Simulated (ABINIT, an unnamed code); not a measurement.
# HCl (Imm2): G0W0 with ABINIT, start to end, part 3 of 3

Aim: the G0W0 gap of HCl (Imm2) on LDA, step by step.

ABINIT 10.8.3; LDA and many-body steps on it, plane waves. Known limits of the many-body steps: not at the basis limit; coarse k mesh.

So far. Step 4 (Empty states on the mesh, 4×4×4 mesh, 170 bands): On this mesh the gap is 4.804 eV. Step 5 (Screening, 4×4×4 mesh, 162 bands, screening to 217.7 eV): Local fields lower ε∞ by 16 %. On a Γ-centred mesh this coarse the value itself is usually too large, while a short band sum pulls it down.

### 6. Self-energy, 4×4×4 mesh, 162 bands, screening to 217.7 eV

The self-energy is evaluated for the states that the input lists, and the levels follow from it, in one-shot runs by the linearised quasiparticle equation.

This step: G0W0 on LDA, plane waves, norm-conserving pseudopotentials.

File run.abi:

```
acell 3*1.0 Angstrom
rprim 
  -2.125369000000 2.874181000000 2.171904000000
  2.125369000000 -2.874181000000 2.171904000000
  2.125369000000 2.874181000000 -2.171904000000
ntypat 2
znucl 1 17
natom 2
typat 1 2
xred 
  0.686524000000 0.686524000000 0.000000000000
  0.981476000000 0.981476000000 0.000000000000
pp_dirpath "pseudos"
pseudos "H.upf, Cl.upf"
ecut 31
ngkpt 4 4 4
nshiftk 1
shiftk 0 0 0
kptopt 1
chksymbreak 0
istwfk *1
occopt 1
irdwfk 1
optdriver 4
nband 162
gwcalctyp 0
ecutsigx 31
symsigma 1
nkptgw 1
kptgw 
  0.0000000000 0.0000000000 0.0000000000
bdgw 
  3 6
ecuteps 8
irdscr 1
ppmodel 1
indata_prefix "in"
outdata_prefix "out"
tmpdata_prefix "tmp"
```

On the command line:

```bash
$ OMP_NUM_THREADS=1 mpirun -n 4 abinit run.abi > log
```

Numbers of over 12 decimals in the logs are rounded to 6 here.

Log:

```text
.Version 10.8.3 of ABINIT. v10.8.2 released Aug 2026.

 Symmetries : space group Im m 2 (# 44); Bravais oI (body-center ortho.)
[... echo of the input left out ...]
== DATASET  1 ==================================================================
-   mpi_nproc: 4, omp_nthreads: 1 (-1 if OMP is not activated)

--- !DatasetInfo
iteration_state: {dtset: 1, }
dimensions: {natom: 2, nkpt: 18, mband: 162, nsppol: 1, nspinor: 1, nspden: 1, mpw: 2970, }
cutoff_energies: {ecut:  31.0, pawecutdg:  -1.0, }
electrons: {nelect:   8.00000000E+00, charge:   0.00000000E+00, occopt:   1.00000000E+00, tsmear:   1.00000000E-02, }

 SIGMA: Calculation of the GW corrections

 Based on a program developped by R.W. Godby, V. Olevano, G. Onida, and L. Reining.
 Incorporated in ABINIT by V. Olevano, G.-M. Rignanese, and M. Torrent.
.Using double precision arithmetic ; gwpc =  8

[... cell and pseudopotentials left out ...]
--------------------------------------------------------------------------------

 ==== K-mesh for the wavefunctions ====
 Number of points in the irreducible wedge :    18
[... list of points left out ...]
 Together with  4 symmetry operations and time-reversal symmetry
 yields    64 points in the full Brillouin Zone.

 ==== Q-mesh for screening function ====
 Number of points in the irreducible wedge :    18
[... list of points left out ...]
 Together with  4 symmetry operations and time-reversal symmetry
 yields    64 points in the full Brillouin Zone.

 vcoul_init : cutoff-mode = AUXILIARY_FUNCTION
 q-points for optical limit:   1
     1)      0.000010    0.000020    0.000030
 setmesh: FFT mesh size selected  =    45x   45x   45
          total number of points  =        91125

 Number of electrons calculated from density =    8.0000; Expected =    8.0000
 average of density, n =  0.022338
 r_s =    2.2027
 omega_plasma =   14.4171 [eV]

 === KS Band Gaps ===
  >>>> For spin  1
   Minimum direct gap =   4.8039 [eV], located at k-point      :   0.0000  0.0000  0.0000
   Fundamental gap    =   4.8039 [eV], Top of valence bands at :   0.0000  0.0000  0.0000
                                       Bottom of conduction at :   0.0000  0.0000  0.0000
 SIGMA fundamental parameters:
 PLASMON POLE MODEL  1
 number of plane-waves for SigmaX                 2929
 number of plane-waves for SigmaC and W            371
 number of plane-waves for wavefunctions          2929
 number of bands                                   162
 number of independent spin polarizations            1
 number of spinorial components                      1
 number of k-points in IBZ                          18
 number of q-points in IBZ                          18
 number of symmetry operations                       4
 number of k-points in BZ                           64
 number of q-points in BZ                           64
 number of frequencies for dSigma/dE                 9
 frequency step for dSigma/dE [eV]                0.25
 number of omega for Sigma on real axis              0
 max omega for Sigma on real axis  [eV]           0.00
 zcut for avoiding poles [eV]                     0.10

 EPSILON^-1 parameters (SCR file):
 dimension of the eps^-1 matrix on file            371
 dimension of the eps^-1 matrix used               371
 number of plane-waves for wavefunctions          2929
 number of bands                                   162
 number of q-points in IBZ                          18
 number of frequencies                               2
 number of real frequencies                          1
 number of imag frequencies                          1

 matrix elements of self-energy operator (all in [eV])

 Perturbative Calculation

--- !SelfEnergy_ee
iteration_state: {dtset: 1, }
kpoint     : [   0.000,    0.000,    0.000, ]
spin       : 1
KS_gap     :    4.804
QP_gap     :    9.247
Delta_QP_KS:    4.443
data: !SigmaeeData |
     Band     E0 <VxcDFT>   SigX SigC(E0)      Z dSigC/dE  Sig(E)    E-E0       E
        3  -4.126 -14.190 -19.043   1.388   0.819  -0.221 -17.028  -2.838  -6.964
        4  -4.116 -14.184 -19.052   1.395   0.819  -0.221 -17.029  -2.845  -6.962
        5   0.687  -7.481  -3.244  -2.413   0.876  -0.141  -5.882   1.598   2.286
        6   4.450  -9.304  -4.337  -2.594   0.861  -0.161  -7.260   2.045   6.494

== END DATASET(S) ==============================================================
================================================================================

 -outvars: echo values of variables after computation  --------
           etotal      0.0000000000E+00
            nband         162
             nkpt          18
          spgroup          44
 [... the other variables as echoed above ...]

 Calculation completed.
```

This step gave:

| Quantity | Value |
| --- | --- |
| G0W0 gap on the points computed | 9.248 eV |
| starting gap on the mesh | 4.804 eV |
| k of the valence top | 0, 0, 0 |
| k of the conduction bottom | 0, 0, 0 |
| Z at the valence top | 0.819 |
| Z at the conduction bottom | 0.876 |
| least direct G0W0 gap on the computed points | 9.248 eV |

The gap on the mesh goes from 4.80 eV to 9.25 eV, a correction of +4.44 eV.

Limits: finite bands, cutoff and mesh; coarse k mesh. v1 is the top filled band, c1 the lowest empty one. The levels before and after the correction (eV, zero at the valence-band top of each column):

```csv
,conduction bottom,valence top
Kohn-Sham,4.80,0.00
G0W0,9.25,0.00
```

```csv
,level,energy (eV)
Kohn-Sham,Γ v2,-0.009
Kohn-Sham,Γ v1,0.000
Kohn-Sham,Γ c1,4.804
Kohn-Sham,Γ c2,8.566
G0W0,Γ v2,-0.002
G0W0,Γ v1,0.000
G0W0,Γ c1,9.248
G0W0,Γ c2,13.456
```

### 8. Results

- LDA gap: 4.80 eV, direct
- G0W0 gap on the mesh: 9.25 eV
- GW settings: 4×4×4 mesh, 162 bands, screening to 217.7 eV, Godby-Needs plasmon pole
- known limits: not at the basis limit; coarse k mesh

G0W0 moves the gap on the mesh from 4.80 eV to 9.25 eV (+4.44 eV), with Z of 0.82 and 0.88 at the edges. Local fields lower the RPA ε∞ on this mesh from 2.12 to 1.78; a Γ-centred mesh this coarse tends to raise both, most where the direct gap is narrow, while a short band sum lowers them. Only 1 of the mesh's irreducible points was corrected, so a valley elsewhere could overtake. The dearest step here is «screening». Bands and cutoff are finite, so the gap is not at the basis limit. The miss can reach some tenths of an eV and take either sign; the mesh is an error of its own. In the G0W0 run levels were corrected at 1 k point alone, so a gap called «on the mesh» is the least over those, and an edge elsewhere would be missed. The 4×4×4 mesh is coarse for this cell, which bears on the long-range parts of exchange and screening.

[Paths, hosts, dates, memory and timing lines, banners, echoed tables and standing remarks are left out of the program output.]

[Logs are printed without paths, hosts, clocks, repeated set-up lines and the standing remarks that a program may print on its own settings, such as how far it seeks lower states.]

[Runs of the session that timed out or met a known fault of the program may be left out.]

[Hosts, paths, dates, database ids (printed as entryN), source tags and the programs' standing remarks are cut or masked in the printed files.]

[G0W0 gaps are taken among the corrected bands and points alone; a level outside them can change the order at an edge.]

[Where the unnamed code stands beside ABINIT at settings called matched, ABINIT's density can come from a denser mesh and the files from another edition; pairs whose starting gaps differed by over 0.03 eV were left out, so agreement reads better than it is.]
